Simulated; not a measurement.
# AlN (F-43m): Cs_Al, q = 0

Wanted: the geometry of Cs_Al at charge 0 in AlN (F-43m), and the states that it brings. We take a cell of 54 host atoms with 1 Al taken out and 1 Cs put in.

Program: an electronic-structure code. Level of theory: plane-wave PAW DFT, r2SCAN; relaxation and single points of a defect supercell. Results are calculated unless marked as measured.

## Step 1: The structure

The cell holds 54 atoms: 26 Al, 27 N and 1 Cs. Its edges and angles: a = 9.269 Å, b = 9.269 Å, c = 9.269 Å, α = 60.0°, β = 60.0°, γ = 60.0°. It derives from AlN (space group F-43m). Nearest the centre at fractional (0.333, 0.667, 0.667): Cs35 at 0.00 Å, N34 at 1.89 Å, N30 at 1.89 Å, N18 at 1.89 Å, N36 at 1.89 Å, Al23 at 3.09 Å, Al31 at 3.09 Å, Al5 at 3.09 Å.

Coordinates:

```xyz
54
Lattice="0.0000 6.5542 6.5542 6.5542 0.0000 6.5542 6.5542 6.5542 0.0000" Properties=species:S:1:pos:R:3 pbc="T T T"
Al    0.0000    0.0000    0.0000
N     1.0924    1.0924    1.0924
Al    2.1847    2.1847    0.0000
N     3.2771    3.2771    1.0924
Al    4.3695    4.3695    0.0000
N     5.4618    5.4618    1.0924
Al    2.1847    0.0000    2.1847
N     3.2771    1.0924    3.2771
Al    4.3695    2.1847    2.1847
N     5.4618    3.2771    3.2771
Al    6.5542    4.3695    2.1847
N     7.6466    5.4618    3.2771
Al    4.3695    0.0000    4.3695
N     5.4618    1.0924    5.4618
Al    6.5542    2.1847    4.3695
N     7.6466    3.2771    5.4618
Al    8.7389    4.3695    4.3695
N     9.8313    5.4618    5.4618
Al    0.0000    2.1847    2.1847
N     1.0924    3.2771    3.2771
Al    2.1847    4.3695    2.1847
N     3.2771    5.4618    3.2771
Al    4.3695    6.5542    2.1847
N     5.4618    7.6466    3.2771
Al    2.1847    2.1847    4.3695
N     3.2771    3.2771    5.4618
Al    4.3695    4.3695    4.3695
N     5.4618    5.4618    5.4618
Al    6.5542    6.5542    4.3695
N     7.6466    7.6466    5.4618
Al    4.3695    2.1847    6.5542
N     5.4618    3.2771    7.6466
Al    6.5542    4.3695    6.5542
N     7.6466    5.4618    7.6466
Cs    8.7389    6.5542    6.5542
N     9.8313    7.6466    7.6466
Al    0.0000    4.3695    4.3695
N     1.0924    5.4618    5.4618
Al    2.1847    6.5542    4.3695
N     3.2771    7.6466    5.4618
Al    4.3695    8.7389    4.3695
N     5.4618    9.8313    5.4618
Al    2.1847    4.3695    6.5542
N     3.2771    5.4618    7.6466
Al    4.3695    6.5542    6.5542
N     5.4618    7.6466    7.6466
Al    6.5542    8.7389    6.5542
N     7.6466    9.8313    7.6466
Al    4.3695    4.3695    8.7389
N     5.4618    5.4618    9.8313
Al    6.5542    6.5542    8.7389
N     7.6466    7.6466    9.8313
Al    8.7389    8.7389    8.7389
N     9.8313    9.8313    9.8313
```

Screening for the image-charge correction: ε∞ = 4.64, ε0 = 8.51, computed on the host (DFPT, PBEsol, on the r2SCAN cell), and a cell off the functional's own equilibrium shifts the ionic part.

The cell's shortest repeat is 9.3 Å.

Spin is on, and the cell's moment is fixed at 2 μB.

## Step 2: Relaxing the atoms, r2SCAN

Each atom starts 0.05 Å or so off its site in a random direction: a symmetric start keeps its symmetry, and would miss off-centre moves and Jahn–Teller distortions. Forces are taken at one point at (¼, ¼, ¼). The moment is locked at 2 μB to get this spin state; other moments, where tried, are runs of their own.

q0_M2.relax/input.yaml reads:

```yaml
crystal:
  lattice:
    - [0.0, 6.55418986, 6.55418986]
    - [6.55418986, 0.0, 6.55418986]
    - [6.55418986, 6.55418986, 0.0]
  atoms:
    - { symbol: Al, position: [0.0, 0.0, 0.0] }
    - { symbol: "N", position: [0.08333333, 0.08333333, 0.08333333] }
    - { symbol: Al, position: [0.0, 0.0, 0.33333333] }
    - { symbol: "N", position: [0.08333333, 0.08333333, 0.41666667] }
    - { symbol: Al, position: [0.0, 0.0, 0.66666667] }
    - { symbol: "N", position: [0.08333333, 0.08333333, 0.75] }
    - { symbol: Al, position: [0.0, 0.33333333, 0.0] }
    - { symbol: "N", position: [0.08333333, 0.41666667, 0.08333333] }
    - { symbol: Al, position: [0.0, 0.33333333, 0.33333333] }
    - { symbol: "N", position: [0.08333333, 0.41666667, 0.41666667] }
    - { symbol: Al, position: [0.0, 0.33333333, 0.66666667] }
    - { symbol: "N", position: [0.08333333, 0.41666667, 0.75] }
    - { symbol: Al, position: [0.0, 0.66666667, 0.0] }
    - { symbol: "N", position: [0.08333333, 0.75, 0.08333333] }
    - { symbol: Al, position: [0.0, 0.66666667, 0.33333333] }
    - { symbol: "N", position: [0.08333333, 0.75, 0.41666667] }
    - { symbol: Al, position: [0.0, 0.66666667, 0.66666667] }
    - { symbol: "N", position: [0.08333333, 0.75, 0.75] }
    - { symbol: Al, position: [0.33333333, 0.0, 0.0] }
    - { symbol: "N", position: [0.41666667, 0.08333333, 0.08333333] }
    - { symbol: Al, position: [0.33333333, 0.0, 0.33333333] }
    - { symbol: "N", position: [0.41666667, 0.08333333, 0.41666667] }
    - { symbol: Al, position: [0.33333333, 0.0, 0.66666667] }
    - { symbol: "N", position: [0.41666667, 0.08333333, 0.75] }
    - { symbol: Al, position: [0.33333333, 0.33333333, 0.0] }
    - { symbol: "N", position: [0.41666667, 0.41666667, 0.08333333] }
    - { symbol: Al, position: [0.33333333, 0.33333333, 0.33333333] }
    - { symbol: "N", position: [0.41666667, 0.41666667, 0.41666667] }
    - { symbol: Al, position: [0.33333333, 0.33333333, 0.66666667] }
    - { symbol: "N", position: [0.41666667, 0.41666667, 0.75] }
    - { symbol: Al, position: [0.33333333, 0.66666667, 0.0] }
    - { symbol: "N", position: [0.41666667, 0.75, 0.08333333] }
    - { symbol: Al, position: [0.33333333, 0.66666667, 0.33333333] }
    - { symbol: "N", position: [0.41666667, 0.75, 0.41666667] }
    - { symbol: Cs, position: [0.33333333, 0.66666667, 0.66666667] }
    - { symbol: "N", position: [0.41666667, 0.75, 0.75] }
    - { symbol: Al, position: [0.66666667, 0.0, 0.0] }
    - { symbol: "N", position: [0.75, 0.08333333, 0.08333333] }
    - { symbol: Al, position: [0.66666667, 0.0, 0.33333333] }
    - { symbol: "N", position: [0.75, 0.08333333, 0.41666667] }
    - { symbol: Al, position: [0.66666667, 0.0, 0.66666667] }
    - { symbol: "N", position: [0.75, 0.08333333, 0.75] }
    - { symbol: Al, position: [0.66666667, 0.33333333, 0.0] }
    - { symbol: "N", position: [0.75, 0.41666667, 0.08333333] }
    - { symbol: Al, position: [0.66666667, 0.33333333, 0.33333333] }
    - { symbol: "N", position: [0.75, 0.41666667, 0.41666667] }
    - { symbol: Al, position: [0.66666667, 0.33333333, 0.66666667] }
    - { symbol: "N", position: [0.75, 0.41666667, 0.75] }
    - { symbol: Al, position: [0.66666667, 0.66666667, 0.0] }
    - { symbol: "N", position: [0.75, 0.75, 0.08333333] }
    - { symbol: Al, position: [0.66666667, 0.66666667, 0.33333333] }
    - { symbol: "N", position: [0.75, 0.75, 0.41666667] }
    - { symbol: Al, position: [0.66666667, 0.66666667, 0.66666667] }
    - { symbol: "N", position: [0.75, 0.75, 0.75] }
  host:
    repeats: [3, 3, 3]
    atoms:
      - { symbol: Al, position: [0.0, 0.0, 0.0] }
      - { symbol: "N", position: [0.25, 0.25, 0.25] }
basis:
  ecutwfc: 500
  xc_grid: 2
hamiltonian:
  xc: r2scan
  pseudopotentials: { kind: paw, paw: { folder: soft_1 } }
kpoints:
  mp_grid: { grid: [1, 1, 1], shift: [0.25, 0.25, 0.25] }
magnetization:
  spin_polarized: true
  initial_magnetization: 2
  spin_locking: { lock_magnetization: hard }
scf:
  occupations: { method: fixed }
  max_iter: 60
output:
  forces: true
  charged_corrections:
    epsilon: 4.64
    static_epsilon: 8.51
    defect_position: [0.333333, 0.666667, 0.666667]
relax:
  f_tol: 0.02
  max_steps: 80
  random_displacement: { amplitude: 0.05, seed: 3270 }
checkpoint:
  write: "../q0_M2.relax.run"
  compress: false
  write_wavefunctions: true
  write_every: 100000
```

The run is started by

```
$ dft run input.yaml --threads 4 --pin off --max-ram 7536MiB --backend cpu --events-out ev --progress --plain --runs-dir out
```

Numbers of over 12 decimals in the logs are rounded to 6 here.

Log:

```text
[... repeated set-up lines and file paths are left out, and long positions are rounded to six places ...]
Warning: This run holds its total moment fixed (magnetization.spin_locking.lock_magnetization: hard) and mixes its density by anderson or broyden (scf.mixing.algorithm, typed or taken by auto). [...]
Engine: dft, aarch64-unknown-linux-gnu
Pseudopotentials: kind: paw
Pseudopotential: Al, paw, valence charge 3, recommended cutoff 500 eV (meta_gga), soft_1/Al.paw
Pseudopotential: N, paw, valence charge 5, recommended cutoff 500 eV (meta_gga), soft_1/N.paw
Pseudopotential: Cs, paw, valence charge 9, recommended cutoff 500 eV (meta_gga), soft_1/Cs.paw
Functional definition: r2SCAN
  parameter k0 = 0.174
  parameter k1 = 0.065
  parameter a1 = 4.9479
  exchange = r2scan_x(k0 = k0, k1 = k1, a1 = a1)
  correlation = r2scan_c
Crystal: 54 atoms, lattice volume = 563.102 Å³
Basis set: ecut = 500 eV, 14331 PW (Γ), exchange–correlation on 144×144×144 points (8 copies of the dense FFT grid, shifted against one another)
Bands: 166, of which v1, the nominal top of the filled ones, is band 111 counted from 1 (110 counted from 0)
Symmetry: 1 space group operations
k-points: 1
Non-local potential: Al, projectors of the file, l = 0: 2, l = 1: 2, l = 2: 1
Non-local potential: N, projectors of the file, l = 0: 2, l = 1: 2, l = 2: 1
Non-local potential: Cs, projectors of the file, l = 0: 3, l = 1: 2, l = 2: 2, l = 3: 2
PAW form: soft (Blöchl's): semilocal exchange-correlation on the pseudo side does not see the compensation charge
PAW frozen core: Al, regenerated for the run's functional (the file was generated under x = pbe(κ = 0.804, μ = 0.219515), c = pbe(β = 0.066725))
PAW frozen core: N, regenerated for the run's functional (the file was generated under x = pbe(κ = 0.804, μ = 0.219515), c = pbe(β = 0.066725))
PAW frozen core: Cs, regenerated for the run's functional (the file was generated under x = pbe(κ = 0.804, μ = 0.219515), c = pbe(β = 0.066725))
PAW one-centre angular grid: Al, 302 points (default); XC on 160 Gauss nodes
PAW one-centre angular grid: N, 302 points (default); XC on 160 Gauss nodes
PAW one-centre angular grid: Cs, 302 points (default); XC on 160 Gauss nodes
Initial density: superposition of atomic densities (chi_scale 0.1, normalization cell, long waves kept (reshape's long-wave potential 0.07 eV rms))
Starting moments: Σ|m| = 2 μB on 54 of 54 sites
Initial wavefunctions: pseudopotential atomic-orbital guess
Functional: x = r2scan, c = r2scan; τ floored in thin density (d = 2e-4 eV/Å³)
SCF iter   1: F=—  HF=-30217.116431 eV  |F-HF|=—  |Δ(HF+E_count)|=         —  Δρ=6.96e-2 (↑6.96e-2 ↓6.78e-2)  dr2=1.33e2  dr2_τ=3.86e0  dr2_m=4.16e-1  M=2.000 μB ∫|m|=2.028 μB  β_m=1.20  ethr=3.10e-3  ⟨swp⟩=5.0  Hψ=1148  notcnv=0  defer=100
preconditioner: auto → Resta (q_TF=auto, 2.336 Å⁻¹)  ε∞=3.4  [insulator: Δε(μ)=0.077 eV  Ē_g=15.136 eV  n_scr=112 (ndim 8)  ℏωp=23.2 eV  f_vac=0.000  ε∞_Penn≈3.4]
spin=Collinear: Resta preconditioning applied to the charge; magnetization (m = ρ↑ − ρ↓) channel mixes plain (no charge-response kernel on spin).
SCF iter   2: F=—  HF=-30191.697319 eV  |F-HF|=—  |Δ(HF+E_count)|=    2.54e1  Δρ=3.56e-2 (↑3.56e-2 ↓3.55e-2)  dr2=3.74e1  dr2_τ=2.82e-1  dr2_m=1.08e-2  M=2.000 μB ∫|m|=2.138 μB  β_m=1.20  ethr=3.10e-3  ⟨swp⟩=3.0  Hψ=584  notcnv=0  defer=104  κ⁻¹=1.0e0(r=1)
SCF iter   3: F=—  HF=-30187.084972 eV  |F-HF|=—  |Δ(HF+E_count)|=    4.61e0  Δρ=1.77e-2 (↑1.77e-2 ↓1.77e-2)  dr2=4.32e0  dr2_τ=4.75e-2  dr2_m=1.15e-2  M=2.000 μB ∫|m|=2.172 μB  β_m=1.20  ethr=3.10e-3  ⟨swp⟩=3.0  Hψ=524  notcnv=0  defer=105  κ⁻¹=6.7e-2(r=2)
SCF iter   4: F=—  HF=-30187.571140 eV  |F-HF|=—  |Δ(HF+E_count)|=   4.86e-1  Δρ=1.22e-2 (↑1.20e-2 ↓1.22e-2)  dr2=1.69e0  dr2_τ=2.35e-2  dr2_m=5.76e-3  M=2.000 μB ∫|m|=2.164 μB  β_m=1.20  ethr=1.95e-3  ⟨swp⟩=2.0  Hψ=352  notcnv=0  defer=106  κ⁻¹=5.9e-3(r=3)
SCF iter   5: F=—  HF=-30187.724305 eV  |F-HF|=—  |Δ(HF+E_count)|=   1.53e-1  Δρ=2.81e-3 (↑2.81e-3 ↓2.68e-3)  dr2=1.04e-1  dr2_τ=1.44e-3  dr2_m=7.13e-3  M=2.000 μB ∫|m|=2.176 μB  β_m=1.20  ethr=7.63e-4  ⟨swp⟩=2.0  Hψ=460  notcnv=0  defer=104  κ⁻¹=5.3e-4(r=4)
SCF iter   6: F=—  HF=-30187.744531 eV  |F-HF|=—  |Δ(HF+E_count)|=   2.02e-2  Δρ=1.90e-3 (↑1.58e-3 ↓1.90e-3)  dr2=5.18e-2  dr2_τ=3.51e-4  dr2_m=5.47e-4  M=2.000 μB ∫|m|=2.162 μB  β_m=1.20  ethr=4.71e-5  ⟨swp⟩=2.5  Hψ=517  notcnv=0  defer=106  κ⁻¹=3.5e-4(r=5)
SCF iter   7: F=—  HF=-30187.744818 eV  |F-HF|=—  |Δ(HF+E_count)|=   2.87e-4  Δρ=1.06e-3 (↑9.04e-4 ↓1.06e-3)  dr2=1.67e-2  dr2_τ=8.89e-5  dr2_m=2.49e-4  M=2.000 μB ∫|m|=2.161 μB  β_m=1.20  ethr=2.33e-5  ⟨swp⟩=3.0  Hψ=461  notcnv=0  defer=106  κ⁻¹=6.1e-5(r=6)
SCF iter   8: F=—  HF=-30187.743872 eV  |F-HF|=—  |Δ(HF+E_count)|=   9.47e-4  Δρ=4.34e-4 (↑4.34e-4 ↓2.58e-4)  dr2=1.98e-3  dr2_τ=2.95e-5  dr2_m=1.47e-4  M=2.000 μB ∫|m|=2.159 μB  β_m=1.20  ethr=7.52e-6  ⟨swp⟩=2.5  Hψ=460  notcnv=0  defer=106  κ⁻¹=2.9e-5(r=7)
SCF iter   9: F=—  HF=-30187.744932 eV  |F-HF|=—  |Δ(HF+E_count)|=   1.06e-3  Δρ=4.11e-4 (↑1.67e-4 ↓4.11e-4)  dr2=1.09e-3  dr2_τ=1.69e-5  dr2_m=2.29e-4  M=2.000 μB ∫|m|=2.158 μB  β_m=1.20  ethr=8.91e-7  ⟨swp⟩=2.0  Hψ=558  notcnv=0  defer=106  κ⁻¹=5.4e-6(r=8)
[...]
relax step   4: F+E_penalty+E_count = -30198.44934368 eV  Δ(F+E_penalty+E_count) = -7.098e-1 eV  max|allowed force component| = 2.474e-1 eV/Å  Δτ_max = 0.1860 Å  (8 SCF iters, dr2 threshold 1.00e-4 eV, accepted)
relax step   5: F+E_penalty+E_count = -30198.46460567 eV  Δ(F+E_penalty+E_count) = -1.526e-2 eV  max|allowed force component| = 2.397e-1 eV/Å  Δτ_max = 0.0482 Å  (9 SCF iters, dr2 threshold 3.83e-6 eV, accepted)
relax step   6: F+E_penalty+E_count = -30198.47022850 eV  Δ(F+E_penalty+E_count) = -5.623e-3 eV  max|allowed force component| = 4.051e-2 eV/Å  Δτ_max = 0.0179 Å  (7 SCF iters, dr2 threshold 3.59e-6 eV, accepted)
relax step   7: F+E_penalty+E_count = -30198.45536712 eV  Δ(F+E_penalty+E_count) = +1.486e-2 eV  max|allowed force component| = 4.672e-1 eV/Å  Δτ_max = 0.0323 Å  (11 SCF iters, rejected (line search))
[...]
relax step   8: F+E_penalty+E_count = -30198.47097475 eV  Δ(F+E_penalty+E_count) = -7.463e-4 eV  max|allowed force component| = 1.188e-2 eV/Å  Δτ_max = 0.0068 Å  (11 SCF iters, accepted)
NSCF: frozen V_eff on 1 k-points
the band table was solved once a step of the walk had ended and its energy, with any forces and stress, was formed, with the checks that follow a solve (1898 applications of the Hamiltonian). They found nothing against the state; [...]
iter 1 solved again at ethr=2.38e-11 eV; its pass at ethr=3.10e-3 eV (dr2=5.29e-8 eV) is discarded
SCF iter   1: F=—  HF=-30198.470975 eV  |F-HF|=—  |Δ(HF+E_count)|=         —  Δρ=2.19e-6 (↑1.57e-6 ↓2.19e-6)  dr2=5.29e-8  dr2_τ=7.02e-10  dr2_m=2.41e-9  M=2.000 μB ∫|m|=2.243 μB  β_m=1.20  ethr=2.38e-11  ⟨swp⟩=1.0  Hψ=922  notcnv=0
SCF iter   2: F=-30198.470975 eV  HF=-30198.470975 eV  |F-HF|=2.75e-9  |Δ(HF+E_count)|=   1.02e-8  Δρ=1.49e-6 (↑1.25e-6 ↓1.49e-6)  dr2=3.12e-8  dr2_τ=2.35e-10  dr2_m=3.27e-10  M=2.000 μB ∫|m|=2.243 μB  ethr=2.38e-11  ⟨swp⟩=3.0  Hψ=731  notcnv=0
SCF 9 converged in 2 iterations: F = -30198.470975 eV  dr2 = 3.12e-8
NSCF: frozen V_eff on 1 k-points
the band table was solved once a step of the walk had ended and its energy, with any forces and stress, was formed, with the checks that follow a solve (1276 applications of the Hamiltonian). They found nothing against the state; [...]
SCF converged after 2 iterations
Stability not checked: this state was not tested for a lower state beside it, because the mixer in use, unlike msr1, does not test its closes by its own steps (another_mixer; see scf.mixing.algorithm and scf.lower_state_search)
Magnetization: 2.0000 μB (112.0000 up, 110.0000 down)
Absolute magnetization: 2.2435 μB (∫|ρ↑−ρ↓|, with the PAW one-centre terms)
Spin contamination: 0.0163 ħ² per cell (⟨S²⟩ above its minimum at these occupations)
Per-site moments (μB) at R_I (Å): [(1.3934460944403732e-5, 0.780914), (-0.000747764, 0.780908), (3.128790541672447e-5, 0.780908), [... 51 left out ...]
Free energy (F): -30198.470975 eV
Harris-Foulkes:  -30198.470975 eV  (|F-HF|=2.75e-9)
Internal energy: -30198.470975 eV  (E = F + TS)
E sigma→0 (E₀):  -30198.470975 eV
Fermi energy:    8.704262 (↑ 8.520147, ↓ 8.704262) eV
--- Per-component energies (eV) ---
  E_band       = 385.798584
  E_kinetic    = 4417.446782
  E_local      = -5699.959322  (includes V_loc(G=0)·N_el)
  E_nonlocal   = 1197.487741
  E_hartree    = 2139.394576
  E_xc         = -2742.220385
  E_vxc        = -3313.279821  (∫ρ·V_xc dr)
  E_paw        = -20949.814672  (= ΣΔE_a)
  E_vpaw       = -669.816254  (= ΣTr[D̂ρ^β])
  E_aug_tail   = -0.000192  (compensation charges beyond the density's cutoff)
  E_vtau       = 175.130872  (kinetic-family band-sum trace: ∫τ·v_τ [+ j·A + Jᵃ·Aᵃ] dr)
  E_ewald      = -8558.494322
  E_core_change = -2.311180  (= ΣΔE_core)
  E_smearing   = -0.000000  (= −TS)
  E_closure    = -0.000000  (closes the sum)
  Σ components = -30198.470975   (vs F -30198.470975, Δ=0.00e0)
--- Forces (eV/Å), atoms counted from 1 ---
  atom   1  Al    -0.00312382    -0.00002308     0.00228533
  atom   2  N     -0.00357472    -0.00024161     0.00062135
  [... 2 atoms left out ...]
  atom   5  Al    -0.00286000     0.00702372    -0.00651394
  [... 7 atoms left out ...]
  atom  13  Al     0.00107001    -0.00746186     0.00450922
  [... 4 atoms left out ...]
  atom  18  N     -0.00896113    -0.01154676    -0.00369240
  [... 4 atoms left out ...]
  atom  23  Al     0.00174769     0.00041721    -0.00104424
  [... 6 atoms left out ...]
  atom  30  N      0.00714650     0.00844130     0.00339918
  atom  31  Al     0.00498335    -0.00092408     0.00529001
  [... 2 atoms left out ...]
  atom  34  N      0.00943047     0.00175056     0.00148595
  atom  35  Cs    -0.00218873     0.01007833     0.00871350
  atom  36  N     -0.00840156     0.00593744     0.00340688
  [... 16 atoms left out ...]
  atom  53  Al    -0.00415921    -0.00264876    -0.00241598
  [... 1 atom left out ...]
  max |Σ_I F_I| component: 2.71e-2 eV/Å
--- Band table (eV) ---
  k-point 0 ↑: bands = ["-13.3207", "-8.5533", "-8.0050", "-7.6943", [... 158 left out ...] "18.8042", "18.8174", "18.8710", "19.0109"]
  k-point 0 ↓: bands = ["-13.0681", "-8.4696", "-7.7949", "-7.4492", [... 158 left out ...] "18.8246", "18.8432", "18.8975", "19.0493"]
--- Relaxed structure (8 steps of the walk, 7 accepted, 0 SCFs on fresh bases) ---
  F+E_penalty+E_count = -30198.47097475 eV   max|allowed force component| = 1.188e-2 eV/Å
  atoms:
    - { symbol: Al, position: [-0.001173, 0.000282, -0.000273] }
    - { symbol: N, position: [0.083292, 0.083609, 0.083054] }
    [... 2 atoms left out ...]
    - { symbol: Al, position: [-0.003988, -0.000341, 0.668281] }
    [... 7 atoms left out ...]
    - { symbol: Al, position: [-0.003935, 0.668772, -0.000856] }
    [... 4 atoms left out ...]
    - { symbol: N, position: [0.042857, 0.764307, 0.763879] }
    [... 4 atoms left out ...]
    - { symbol: Al, position: [0.329209, 0.010709, 0.665278] }
    [... 6 atoms left out ...]
    - { symbol: N, position: [0.435371, 0.347805, 0.777701] }
    - { symbol: Al, position: [0.329232, 0.665873, 0.010039] }
    [... 2 atoms left out ...]
    - { symbol: N, position: [0.435636, 0.778457, 0.346749] }
    - { symbol: Cs, position: [0.365237, 0.653178, 0.652084] }
    - { symbol: N, position: [0.435059, 0.773635, 0.772953] }
    [... 16 atoms left out ...]
    - { symbol: Al, position: [0.676455, 0.666287, 0.665686] }
    [... 1 atom left out ...]
```

Elapsed: 3.2 min, on 4 threads of Arm Neoverse V1, shared host; peak memory 1.9 GiB.

Relaxation path:

```
step  energy less that of the first step (eV)  largest force component (eV/Å)
   1                                   0.0000                          7.9732
   2                                  -6.7250                          4.2809
   3                                  -9.9932                          1.4869
   4                                 -10.7030                          0.2474
   5                                 -10.7183                          0.2397
   6                                 -10.7239                          0.0405
   7                                 -10.7090                          0.4672
   8                                 -10.7246                          0.0119
```

Relaxation step 7 was tried and not accepted.

The atoms that moved most (Å, from the sites as typed, ahead of the random displacement, the mean shift of all atoms taken out):

```
atom      dx      dy      dz  length
 N34  -0.270  -0.332   0.309   0.527
 N30  -0.268   0.307  -0.330   0.524
 N36   0.307   0.273   0.274   0.494
 N18   0.187  -0.172  -0.173   0.307
Cs35  -0.182   0.116   0.119   0.246
Al21   0.018  -0.074   0.048   0.090
Al51  -0.059  -0.024   0.063   0.089
Al25   0.018   0.047  -0.074   0.089
```

The largest force component ends at 0.0119 eV/Å, within the tolerance of 0.02 eV/Å. The energy fell by 10.72 eV, counted from the randomly displaced start.

Neighbours of Cs35 at the end:

```
atom  distance (Å)
 N34         2.326
 N30         2.326
 N36         2.370
 N18         2.441
Al51         2.967
Al47         2.968
Al53         3.014
Al33         3.133
Al29         3.134
Al21         3.186
Al25         3.189
```

[end of part 1 of 2]

[Logs are printed without paths, hosts, clocks, repeated set-up lines and the standing remarks that a program may print on its own settings, such as how far it seeks lower states.]

[Hosts, paths, dates, database ids (printed as entryN), source tags and the programs' standing remarks are cut or masked in the printed files.]

[A defect's name tells the site on which it was built; relaxed atoms can leave that site.]

[For some hosts the program warned that the k-mesh of the response run may be too coarse for force constants and the static dielectric constant; such warnings are not shown here.]
